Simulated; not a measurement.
# SnTe (Fm-3m): cost and accuracy of phonon frequencies, part 2 of 2

Aim: how much do the phonons of SnTe (Fm-3m) hang on the functional and the potentials, and what does each cost?

DFT PBEsol, scalar-relativistic, plane waves, PAW (the session's first sound run).

So far, highest optical mode at the zone centre (no LO-TO term) (cm⁻¹): step 4 (phonons at this level, cutoff 420 eV, spin none, PBEsol, PAW) -22.6; step 6 (LDA, PAW, cell volume -2.5 %) -18.5; step 8 (PBE, PAW, cell volume +6.1 %) -67.4.

The database entry behind the starting cell differs from later determinations by our own check (about 0.3 % short), so it need not match the best structure at ambient conditions.

**9. Relaxation at the next level, cutoff 500 eV, spin none (continued)**

The steps of the relaxation:

```
step  energy less that of the first step (eV)  largest force component (eV/Å)  pressure (GPa)  volume (Å³)
   1                                   0.0000                          0.0000            1.95        62.17
   2                                  -0.0128                          0.0000           -0.68        65.77
   3                                  -0.0151                          0.0000           -0.04        64.80
   4                                  -0.0151                          0.0000            0.00        64.74
  5*                                  -0.0153                          0.0000            0.01        64.74
```

Relaxation steps marked * repeat the geometry before them on a plane-wave basis chosen anew for their cell, so energy and pressure can jump there.

The run keeps the 48 symmetry operations that it works with, so distortions that break them were not tested.

```
conventional cell, symmetrised  before  after  change
                         a (Å)   6.288  6.374  +1.4 %
                         b (Å)   6.288  6.374  +1.4 %
                         c (Å)   6.288  6.374  +1.4 %
              volume (Å³/atom)   31.08  32.37  +4.1 %
```

Final coordinates:

```xyz
2
Lattice="0.0000 3.1870 3.1870 3.1870 0.0000 3.1870 3.1870 3.1870 0.0000" Properties=species:S:1:pos:R:3 pbc="T T T"
Sn    0.0000    0.0000    0.0000
Te    3.1870    3.1870    3.1870
```

The volume is 32.37 Å³/atom, +4.1 % against the base level.

The cell grew by 4.1 % in volume.

**10. Phonons at this level, cutoff 500 eV, spin none**

input.yaml

```yaml
crystal:
  lattice:
    - [0.0, 3.1869875906, 3.1869875906]
    - [3.1869875906, 0.0, 3.1869875906]
    - [3.1869875906, 3.1869875906, 0.0]
  atoms:
    - { symbol: Sn, position: [0.0, 0.0, 0.0] }
    - { symbol: Te, position: [0.5, 0.5, 0.5] }
kpoints:
  mp_grid: { grid: [8, 8, 8] }
hamiltonian:
  xc: r2scan
scf:
  occupations: { method: gaussian, width: 0.01 }
output:
  eigenvalues: true
phonons:
  method: dfpt
```

Started as:

```
$ dft run input.yaml --threads 4 --pin off --max-ram 16384MiB --backend cpu --events-out ev --progress --plain --runs-dir out
```

It took 29 s on 4 threads of Arm Neoverse V1, shared host; peak memory 1.8 GiB.

The highest optical mode at the zone centre (no LO-TO term) is -62.8 cm⁻¹, -40.1 cm⁻¹ against the base run, at a volume +4.1 % from the base.

**11. Relaxation at the next level, cutoff 420 eV, spin spin-orbit**

PBE is the common GGA; it tends to give cells a little large. Spin-orbit coupling is switched on, since it can soften modes where heavy elements set the states near the gap or the Fermi level. The cell is relaxed at this level first, starting from the base cell; the level goes from PBEsol, PAW to PBE+SOC, PAW. More than one thing changes, so a shift can't be laid on one alone.

This step: DFT PBE, spin-orbit coupling, plane waves, PAW.

input.yaml

```yaml
crystal:
  lattice:
    - [0.0, 3.1442028973, 3.1442028973]
    - [3.1442028973, 0.0, 3.1442028973]
    - [3.1442028973, 3.1442028973, 0.0]
  atoms:
    - { symbol: Sn, position: [0.0, 0.0, 0.0] }
    - { symbol: Te, position: [0.5, 0.5, 0.5] }
kpoints:
  mp_grid: { grid: [8, 8, 8] }
hamiltonian:
  xc: pbe
  pseudopotentials: { kind: paw_fr }
scf:
  occupations: { method: gaussian, width: 0.01 }
output:
  forces: true
  stress: true
  eigenvalues: true
  write_density: true
  write_potential: true
  elf: true
  volumetric_format: npy
magnetization:
  noncollinear: true
  spin_orbit: true
relax:
  adjacent_minimum: "off"
  f_tol: 0.001
  max_steps: 60
  cell: { stress_tol: 0.01 }
```

Wall time 22 s (4 threads); peak memory 0.65 GiB.

The steps of the relaxation:

```
step  energy less that of the first step (eV)  largest force component (eV/Å)  pressure (GPa)  volume (Å³)
   1                                   0.0000                          0.0000            2.63        62.17
   2                                  -0.0248                          0.0000           -0.72        67.05
   3                                  -0.0278                          0.0000           -0.07        65.94
   4                                  -0.0278                          0.0000            0.00        65.82
  5*                                  -0.0284                          0.0000            0.00        65.82
```

Relaxation steps marked * repeat the geometry before them on a plane-wave basis chosen anew for their cell, so energy and pressure can jump there.

Forces are held to the 48 operations that the run works with; a distortion that breaks them can't arise in this run.

```
conventional cell, symmetrised  before  after  change
                         a (Å)   6.288  6.409  +1.9 %
                         b (Å)   6.288  6.409  +1.9 %
                         c (Å)   6.288  6.409  +1.9 %
              volume (Å³/atom)   31.08  32.91  +5.9 %
```

Final coordinates:

```xyz
2
Lattice="0.0000 3.2046 3.2046 3.2046 0.0000 3.2046 3.2046 3.2046 0.0000" Properties=species:S:1:pos:R:3 pbc="T T T"
Sn    0.0000    0.0000    0.0000
Te    3.2046    3.2046    3.2046
```

The volume is 32.91 Å³/atom, +5.9 % against the base level.

**12. Phonons at this level, cutoff 420 eV, spin spin-orbit**

input.yaml, the sections that differ from step 11:

```yaml
crystal:
  lattice:
    - [0.0, 3.2045511675, 3.2045511675]
    - [3.2045511675, 0.0, 3.2045511675]
    - [3.2045511675, 3.2045511675, 0.0]
  atoms:
    - { symbol: Sn, position: [0.0, 0.0, 0.0] }
    - { symbol: Te, position: [0.5, 0.5, 0.5] }
output:
  eigenvalues: true
phonons:
  method: dfpt
# kpoints, hamiltonian, scf, magnetization: as in step 11
# relax: removed
```

Run time: 34 s. Hardware: 4 threads; peak memory 1.3 GiB.

The highest optical mode at the zone centre (no LO-TO term) is -53.3 cm⁻¹, -30.7 cm⁻¹ against the base run, at a volume +5.9 % from the base.

**13. Side by side**

Times are for 4 threads of Arm Neoverse V1, shared host. The series side by side:

```
no.         level  highest optical mode at the zone centre (no LO-TO term) (cm⁻¹)  volume per atom (Å³)   time  memory (GiB)
  1   PBEsol, PAW                                                          -22.62                 31.08  6.3 s          0.55
  2      LDA, PAW                                                           -18.5                 30.31  6.6 s          0.52
  3      PBE, PAW                                                           -67.4                 32.97  6.7 s          0.56
  4   r2SCAN, PAW                                                          -62.75                 32.37   29 s           1.8
  5  PBE+SOC, PAW                                                          -53.27                 32.91   34 s           1.3
```

**14. Summary of results**

```json
{"highest optical mode at the zone centre (no LO-TO term), PBEsol, PAW": "-22.6 cm⁻¹", "highest optical mode at the zone centre (no LO-TO term), LDA, PAW": "-18.5 cm⁻¹", "highest optical mode at the zone centre (no LO-TO term), PBE, PAW": "-67.4 cm⁻¹", "highest optical mode at the zone centre (no LO-TO term), r2SCAN, PAW": "-62.8 cm⁻¹", "highest optical mode at the zone centre (no LO-TO term), PBE+SOC, PAW": "-53.3 cm⁻¹"}
```

In words: No cheaper rung comes within 2 % of the dearest one (PBE+SOC, PAW, -53 cm⁻¹) in this frequency. Cost alone does not say which rung is right; that takes a measurement or a higher method. Across the rungs the highest optical mode at the zone centre (no LO-TO term) spans -67 cm⁻¹ (PBE, PAW) to -18 cm⁻¹ (LDA, PAW), a spread of 216.2 % of the base value, while the cell spans 30.31 (LDA, PAW) to 32.97 Å³/atom (PBE, PAW). The structure has imaginary modes at every level. The phonon runs cost from 23 s (PBEsol, PAW) to 2.1 min (PBE+SOC, PAW) of CPU time. These are harmonic frequencies at zero temperature: anharmonic shifts, linewidths and thermal expansion are left out.

[Logs are printed without paths, hosts, clocks, repeated set-up lines and the standing remarks that a program may print on its own settings, such as how far it seeks lower states.]

[Hosts, paths, dates, database ids (printed as entryN), source tags and the programs' standing remarks are cut or masked in the printed files.]
